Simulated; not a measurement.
# Angle-resolved view of monolayer BaHI, part 2 of 2

Aim: the bands that angle-resolved photoemission would see on monolayer BaHI, and the vacuum level. Spin–orbit coupling is left out of the bands unless a step names it.

DFT, LDA, plane-wave PAW, default files, scalar-relativistic.

So far, gap on the k-mesh (eV): step 2 (the crystal that the slab is cut from) 2.17.

## (4) Bands by layer (continued)

From the valence-band maximum. Table of planar mean, electrostatic potential by z:

| z (Å) | planar mean, electrostatic potential (eV) |
| --- | --- |
| 0.0 | 5.57 |
| 0.5 | 5.57 |
| 1.0 | 5.57 |
| 1.5 | 5.57 |
| 2.0 | 5.57 |
| 2.5 | 5.57 |
| 3.0 | 5.57 |
| 3.5 | 5.57 |
| 4.0 | 5.57 |
| 4.5 | 5.56 |
| 5.0 | 5.55 |
| 5.5 | 5.49 |
| 6.0 | 5.24 |
| 6.5 | 4.23 |
| 7.0 | 1.31 |
| 7.5 | 0.0685 |
| 8.0 | -2.63 |
| 8.5 | -4.62 |
| 9.0 | -3.40 |
| 9.5 | -1.29 |
| 10.0 | -0.796 |
| 10.5 | -1.16 |
| 11.0 | -3.29 |
| 11.5 | -4.56 |
| 12.0 | -2.90 |
| 12.5 | 0.00648 |
| 13.0 | 1.16 |
| 13.5 | 4.10 |
| 14.0 | 5.21 |
| 14.5 | 5.48 |
| 15.0 | 5.55 |
| 15.5 | 5.56 |
| 16.0 | 5.57 |
| 16.5 | 5.57 |
| 17.0 | 5.57 |
| 17.5 | 5.57 |
| 18.0 | 5.57 |
| 18.5 | 5.57 |
| 19.0 | 5.57 |
| 19.5 | 5.57 |

Recipe: projected DOS times atomic cross section and asymmetry factor (unpolarised light, 54.7° from the beam), occupied states only, Fermi edge at 20 K, a Lorentzian width of 0.05 eV growing by 0 eV per eV of binding energy, and a resolution of 0.1 eV. Each atom is damped by exp[−depth/(λ cos θ)], θ = 45° from the normal, λ from the universal curve. Curves are cut 10 eV under the photon energy, above any shell that the free atom's threshold puts out of reach, or at the lower edge of the window: 10 eV at 21.2 eV, 28.4 eV at 40.8 eV, 28.4 eV at 900 eV, 28.4 eV at 1486.7 eV and 28.4 eV at 9251.7 eV. A star in tables and legends marks shells that hold the states left over by the projection (1.7 % of the filled ones), a stand-in for orbitals that the files don't project on. Matrix elements of the solid and inelastic losses aren't modelled, nor non-dipole terms, which matter above 3 keV.

Share of each shell in the spectrum's area (%), by photon energy:

| shell | 21.2 eV | 40.8 eV | 900 eV | 1486.7 eV | 9251.7 eV |
| --- | --- | --- | --- | --- | --- |
| I 5s | 0.0 | 2.6 | 11.1 | 11.0 | 15.7 |
| I 5p | 78.9 | 29.2 | 25.8 | 25.4 | 19.7 |
| Ba 5s | 0.0 | 1.6 | 16.2 | 16.3 | 24.1 |
| Ba 5p | 0.0 | 56.5 | 46.4 | 46.8 | 39.9 |
| H 1s | 20.8 | 9.8 | 0.1 | 0.0 | 0.0 |

Cross sections used, in Mb an electron:

| shell | 21.2 eV | 40.8 eV | 900 eV | 1486.7 eV | 9251.7 eV |
| --- | --- | --- | --- | --- | --- |
| I 5s | - | 0.050 | 0.0023 | 9.6e-4 | 2.8e-5 |
| I 5p | 1.9 | 0.19 | 0.0018 | 7.5e-4 | 1.2e-5 |
| Ba 5s | - | 0.039 | 0.0034 | 0.0014 | 4.4e-5 |
| Ba 5p | - | 0.44 | 0.0032 | 0.0014 | 2.4e-5 |
| H 1s | 1.9 | 0.29 | 1.6e-5 | 3.0e-6 | 6.0e-9 |

Regions along c: top from 11.6 to 16.5 Å, middle from 9.3 to 10.8 Å.

States with weight above 0.08 nearest the zero at M of the zone, within the window kept, -2.8 to 5.0 eV (levels that the program groups as degenerate share a row):

| E (eV) | weight, total | weight, top | weight, middle |
| --- | --- | --- | --- |
| -2.00 | 2.00 | 0.83 | 0.07 |
| -1.91 | 2.00 | 0.78 | 0.11 |
| -1.65 | 2.00 | 0.60 | 0.16 |
| -0.68 | 2.00 | 0.17 | 1.35 |
| 4.04 | 2.00 | 0.52 | 0.53 |
| 5.00 | 2.00 | 0.45 | 0.49 |

States with weight above 0.08 nearest the zero at Γ of the zone, within the window kept, -2.8 to 5.0 eV (levels that the program groups as degenerate share a row):

| E (eV) | weight, total | weight, top | weight, middle |
| --- | --- | --- | --- |
| -2.61 | 1.00 | 0.17 | 0.39 |
| -1.91 | 1.00 | 0.30 | 0.07 |
| -1.65 | 1.00 | 0.03 | 0.69 |
| -1.41 | 2.00 | 0.84 | 0.06 |
| -1.25 | 2.00 | 0.86 | 0.02 |
| -0.21 | 1.00 | 0.21 | 0.37 |
| 3.17 | 1.00 | 0.24 | 0.08 |
| 3.74 | 2.00 | 0.30 | 1.00 |
| 3.76 | 1.00 | 0.40 | 0.03 |
| 3.97 | 1.00 | 0.40 | 0.12 |

States with weight above 0.08 nearest the zero at X of the zone, within the window kept, -2.8 to 5.0 eV (levels that the program groups as degenerate share a row):

| E (eV) | weight, total | weight, top | weight, middle |
| --- | --- | --- | --- |
| -2.76 | 2.00 | 0.58 | 0.41 |
| -1.61 | 2.00 | 0.81 | 0.05 |
| -1.58 | 2.00 | 0.63 | 0.15 |
| -0.38 | 2.00 | 0.34 | 1.05 |
| 3.91 | 2.00 | 0.36 | 0.85 |
| 4.11 | 2.00 | 0.62 | 0.38 |
| 4.24 | 2.00 | 0.65 | 0.34 |

The largest force component on a free atom is 0.066 eV/Å. The relaxation held a dispersion term that this run leaves out, so the two needn't agree; the term doesn't enter the levels.

## (5) Core holes

One site of each element is chosen, so the run gives levels and no shifts between sites. Each chosen atom gets a core hole in a self-consistent pass of its own.

The input, input.yaml:

```yaml
crystal:
  lattice:
    - [4.828, 0.0, 0.0]
    - [0.0, 4.828, 0.0]
    - [0.0, 0.0, 20.03488]
  atoms:
    - { symbol: I, position: [0.5, 0.0, 0.6176754511] }
    - { symbol: Ba, position: [0.0, 0.5, 0.5571835787] }
    - { symbol: H, position: [0.5, 0.5, 0.5] }
    - { symbol: H, position: [0.0, 0.0, 0.5] }
    - { symbol: Ba, position: [0.5, 0.0, 0.4428164213] }
    - { symbol: I, position: [0.0, 0.5, 0.3823245489] }
kpoints:
  mp_grid: { grid: [6, 6, 1] }
scf:
  occupations: { method: fermi_dirac, width: 0.02 }
  n_extra_bands: 8
hamiltonian:
  xc: lda
  pseudopotentials: { kind: paw }
output:
  forces: true
  write_potential: true
  volumetric_format: []
  core_levels:
    shells: { I: "3d", Ba: "3d" }
    counted_from: conduction_bottom
    add_spin: always
```

Command:

```console
dft run input.yaml --threads 2 --pin off --max-ram 4096MiB --backend cpu --events-out ev --progress --plain --runs-dir out
```

It took 70 s on 2 threads of Arm Neoverse V2, shared host; peak memory 0.81 GiB.

Each level is the free energy with the hole less that without it. The electron stays in the lowest empty state, so these are excitation energies, not binding energies. The hole's nearest image is 4.8 Å away.

| atom | region | shell | level (eV) | shift (eV) | j lines (eV) | doubts |
| --- | --- | --- | --- | --- | --- | --- |
| I1 | layer 1 | 3d | 621.36 | - | 628.23 / 616.78 | - |
| Ba2 | layer 2 | 3d | 780.70 | - | 789.86 / 774.60 | - |

Levels of p, d and f shells are means over their two j lines, weighted by degeneracy; the splitting comes from the atom's own solve. 

## (6) Density and potential on the grid

The density, the localisation function and the potential are written on the grid, to look at the bonding.

input.yaml, as its differences from that of step 5:

```diff
@@ -22,7 +22,5 @@
   forces: true
+  write_density: true
   write_potential: true
-  volumetric_format: []
-  core_levels:
-    shells: { I: "3d", Ba: "3d" }
-    counted_from: conduction_bottom
-    add_spin: always
+  elf: true
+  volumetric_format: npy
```

The job ended after 6.6 s (2 threads; peak memory 0.67 GiB; 13 s of CPU time).

Electrostatic potential energy in the ca plane at fractional y = 0.000, with atoms of I and H and Ba within 0.2 Å of it. With pseudopotentials it is smooth inside the atoms' cores, unlike the true potential.

Ten even steps from '0' (-32 eV) to '9' (4 eV), each cell a mean:
```
99999999999999997269999999999999999999999999
99999999999999999999999999999999999999999999
99999999999887788999999889999999999999999999
99999999998764346899987556899999999999999999
99999999998620002689863443589999999999999999
99999999987400000588844996379999999999999999
99999999987300000488845996379999999999999999
99999999988510001689853674489999999999999999
99999999998741125789985334799999999999999999
99999999999876668899998778999999999999999999
99999999999988889999999999999999999999999999
99999999999999998689999999999999999999999999
99999999999999995049999999999999999999999999
```
Columns run along c (16.0 Å, from fractional 0.19 to 0.99 of the cell; values clipped at the 3rd and 97th percentile), rows up along a (4.8 Å). Atoms in or near the plane, at fractional coordinates: I at (0.62, 0.50), H at (0.50, 0.00), Ba at (0.44, 0.50).

ELF in the ca plane at fractional y = 0.000, with atoms of I and H and Ba within 0.2 Å of it. It is the smooth field of the valence electrons, not physical close to the nuclei.

Ten even steps from '0' (0.00 × 1e-1) to '9' (9.99 × 1e-1), each cell a mean:
```
00000000000000000000159999820001000000000000
00000000000000000000015898411345432100000000
00000000000000000012322233124677765310000000
00000000000000000147776310257666776531000000
00000000000000001478778720376545677642000000
00000000000000002686116841476322577642100000
00000000000000002785006841575332577642100000
00000000000000001687448731476433677642000000
00000000000000000368888510266666677531000000
00000000000000000024553211136777776421000000
00000000000000000000112576213566653210000000
00000000000000000000038999610122210000000000
00000000000000000000169999830000000000000000
```
Columns run along c (16.0 Å, from fractional 0.07 to 0.87 of the cell), rows up along a (4.8 Å). Atoms in or near the plane, at fractional coordinates: I at (0.62, 0.50), H at (0.50, 0.00), Ba at (0.44, 0.50).

Valence density in the ca plane at fractional y = 0.000, with atoms of I and H and Ba within 0.2 Å of it. It is the smooth field of the valence electrons, not physical close to the nuclei.

Ten steps, logarithmic in the rise over the least value, from '0' (0 e/Å³) to '9' (15 e/Å³), each cell a mean:
```
00000000000000000000000001343100000000000000
00000000000000000000000001221100000000000000
00000000000000000000001111111001111110000000
00000000000000000000012333210012233321000000
00000000000000000000124444321113466431000000
00000000000000000000134434421124699742100000
00000000000000000000134324431124799742100000
00000000000000000000134444421123588632000000
00000000000000000000023444310112344321000000
00000000000000000000001222110011222210000000
00000000000000000000000011111100111100000000
00000000000000000000000001232100000000000000
00000000000000000000000001343100000000000000
```
Columns run along c (16.0 Å, from fractional 0.01 to 0.81 of the cell), rows up along a (4.8 Å). Atoms in or near the plane, at fractional coordinates: I at (0.62, 0.50), H at (0.50, 0.00), Ba at (0.44, 0.50).

## (7) Constant-energy maps

Analysers record intensity over the zone at fixed energy, so the same weights are taken on a square grid of wave vectors.

input.yaml, the sections that differ from step 6:

```yaml
output:
  forces: true
  write_potential: true
  volumetric_format: []
  eigenstates:
    kpoints:
      - [0.3799011, 0.3799011, 0.0]
      - [0.4574135, 0.3799011, 0.0]
      - [-0.4650741, 0.3799011, 0.0]
      - [-0.3875618, 0.3799011, 0.0]
      - [-0.3100494, 0.3799011, 0.0]
      - [-0.2325371, 0.3799011, 0.0]
      # [... 37 more points ...]
      - [0.0, -0.0775124, 0.0]
      - [0.0, 0.0, 0.0]
    e_range: [-3.0, 1.5]
    unfold:
      supercell_matrix: [[1, 0, 0], [0, 1, 0], [0, 0, 1]]
      layers:
        axis: 3
        edges: [0.174695, 0.418522, 0.462697, 0.537303, 0.581478, 0.825305]
# crystal, kpoints, scf, hamiltonian: as in step 6
```

The job ended after 25 s (2 threads; peak memory 0.78 GiB; 49 s of CPU time).

A(k, E = -0.30 eV), top over kx and ky. Zero: valence-band maximum; centre [0, 0, 0]; axes [1, 0, 0], [0, 1, 0].

Values in eV⁻¹, 12 rows by 16 columns, each cell a mean:
```
0.081 0.049 0.054 0.106 0.282 0.438 0.349 0.321 0.321 0.349 0.438 0.282 0.106 0.054 0.049 0.081
0.053 0.038 0.040 0.060 0.119 0.277 0.526 0.660 0.660 0.526 0.277 0.119 0.060 0.040 0.038 0.053
0.108 0.057 0.064 0.140 0.327 0.424 0.296 0.240 0.240 0.296 0.424 0.327 0.140 0.064 0.057 0.108
0.394 0.142 0.177 0.397 0.351 0.151 0.097 0.087 0.087 0.097 0.151 0.351 0.397 0.177 0.142 0.394
0.379 0.411 0.381 0.348 0.131 0.086 0.089 0.110 0.110 0.089 0.086 0.131 0.348 0.381 0.411 0.379
0.214 0.653 0.583 0.182 0.089 0.089 0.149 0.255 0.255 0.149 0.089 0.089 0.182 0.583 0.653 0.214
0.214 0.653 0.583 0.182 0.089 0.089 0.149 0.255 0.255 0.149 0.089 0.089 0.182 0.583 0.653 0.214
0.379 0.411 0.381 0.348 0.131 0.086 0.089 0.110 0.110 0.089 0.086 0.131 0.348 0.381 0.411 0.379
0.394 0.142 0.177 0.397 0.351 0.151 0.097 0.087 0.087 0.097 0.151 0.351 0.397 0.177 0.142 0.394
0.108 0.057 0.064 0.140 0.327 0.424 0.296 0.240 0.240 0.296 0.424 0.327 0.140 0.064 0.057 0.108
0.053 0.038 0.040 0.060 0.119 0.277 0.526 0.660 0.660 0.526 0.277 0.119 0.060 0.040 0.038 0.053
0.081 0.049 0.054 0.106 0.282 0.438 0.349 0.321 0.321 0.349 0.438 0.282 0.106 0.054 0.049 0.081
```
Columns: kx (Å⁻¹) from -0.807 to 0.807; rows upwards: ky (Å⁻¹) from -0.807 to 0.807.

A(k, E = -0.80 eV), top over kx and ky. Zero: valence-band maximum; centre [0, 0, 0]; axes [1, 0, 0], [0, 1, 0].

Values in eV⁻¹, 12 rows by 16 columns, each cell a mean:
```
0.260 0.231 0.234 0.265 0.289 0.267 0.215 0.183 0.183 0.215 0.267 0.289 0.265 0.234 0.231 0.260
0.230 0.230 0.230 0.223 0.180 0.122 0.084 0.068 0.068 0.084 0.122 0.180 0.223 0.230 0.230 0.230
0.271 0.226 0.232 0.279 0.315 0.296 0.248 0.213 0.213 0.248 0.296 0.315 0.279 0.232 0.226 0.271
0.326 0.172 0.192 0.338 0.399 0.335 0.298 0.263 0.263 0.298 0.335 0.399 0.338 0.192 0.172 0.326
0.289 0.105 0.129 0.303 0.363 0.172 0.119 0.106 0.106 0.119 0.172 0.363 0.303 0.129 0.105 0.289
0.222 0.071 0.090 0.242 0.313 0.113 0.108 0.130 0.130 0.108 0.113 0.313 0.242 0.090 0.071 0.222
0.222 0.071 0.090 0.242 0.313 0.113 0.108 0.130 0.130 0.108 0.113 0.313 0.242 0.090 0.071 0.222
0.289 0.105 0.129 0.303 0.363 0.172 0.119 0.106 0.106 0.119 0.172 0.363 0.303 0.129 0.105 0.289
0.326 0.172 0.192 0.338 0.399 0.335 0.298 0.263 0.263 0.298 0.335 0.399 0.338 0.192 0.172 0.326
0.271 0.226 0.232 0.279 0.315 0.296 0.248 0.213 0.213 0.248 0.296 0.315 0.279 0.232 0.226 0.271
0.230 0.230 0.230 0.223 0.180 0.122 0.084 0.068 0.068 0.084 0.122 0.180 0.223 0.230 0.230 0.230
0.260 0.231 0.234 0.265 0.289 0.267 0.215 0.183 0.183 0.215 0.267 0.289 0.265 0.234 0.231 0.260
```
Columns: kx (Å⁻¹) from -0.807 to 0.807; rows upwards: ky (Å⁻¹) from -0.807 to 0.807.

Levels are drawn here with a half width of 0.1 eV, so heights of A(k,E) don't compare between steps with other widths.

In the map at -0.30 eV the intensity peaks 0.61 Å⁻¹ from the map's centre (the map runs past the first zone), and 39 % of the points pass 30 % of that peak; the grid step of 0.10 Å⁻¹ is coarse against sharp contours.

## (8) Another try

In this try the input is made faulty on purpose, to show what that does.

This step: DFT, LDA, plane-wave PAW, default files, scalar-relativistic; changed: scf.max_iter = "many".

input.yaml, the sections that differ from step 7:

```yaml
scf:
  occupations: { method: fermi_dirac, width: 0.02 }
  n_extra_bands: 8
  max_iter: many
output:
  forces: true
  write_potential: true
  volumetric_format: []
  dos:
    projected: true
    de: 0.05
    e_range: [-30, 12]
    method: { smearing: { sigma: 0.12, scheme: gaussian } }
# crystal, kpoints, hamiltonian: as in step 7
```

Elapsed: 0.02 s, on 2 threads; peak memory 0.022 GiB.

The run ended with an error.

The program's message: “Error: YAML parse error: error: line 18 column 13: invalid u64”

The change that led to it: scf.max_iter = "many".

## (9) Outcome

```json
{
  "ionisation potential": "5.57 eV",
  "electron affinity (Kohn–Sham)": "2.40 eV"
}
```

What this shows: The valence top of monolayer BaHI lies 5.57 eV below the vacuum and the lowest empty level 2.40 eV. The gap on the path is indirect, from a point between M and Γ to Γ. The scalar-relativistic gap is 1.00 eV wider than in the crystal as given, the usual direction, since the bands that disperse along the stacking narrow in few sheets; relaxation of the sheet may add to it. At 21.2 eV the valence spectrum has its highest listed peaks within 9.55 eV at 1.7 eV (I 5p) and 2.2 eV (I 5p). At 1486.7 eV the valence spectrum has its highest listed peaks within 13 eV at 1.7 eV (I 5p), 11.1 eV (Ba 5p), 11.6 eV (Ba 5p) and 12.3 eV (Ba 5p). The shell named is the one with most of the intensity, cross sections included, not always the one with most states there. The in-plane lattice is the parent's, not this functional's own, and band edges are sensitive to such strain. Spin–orbit coupling is left out, which matters for the heavy atoms here. The affinity uses the Kohn–Sham gap, which is too small, so the true affinity is lower and the true ionisation potential usually higher.

[Logs are printed without paths, hosts, clocks, repeated set-up lines and the standing remarks that a program may print on its own settings, such as how far it seeks lower states.]

[Hosts, paths, dates, database ids (printed as entryN), source tags and the programs' standing remarks are cut or masked in the printed files.]

[Maps of the electrostatic potential energy from the program leave out the sawtooth potential of an applied field or a dipole correction, so their vacuum need not be flat; work functions include it.]
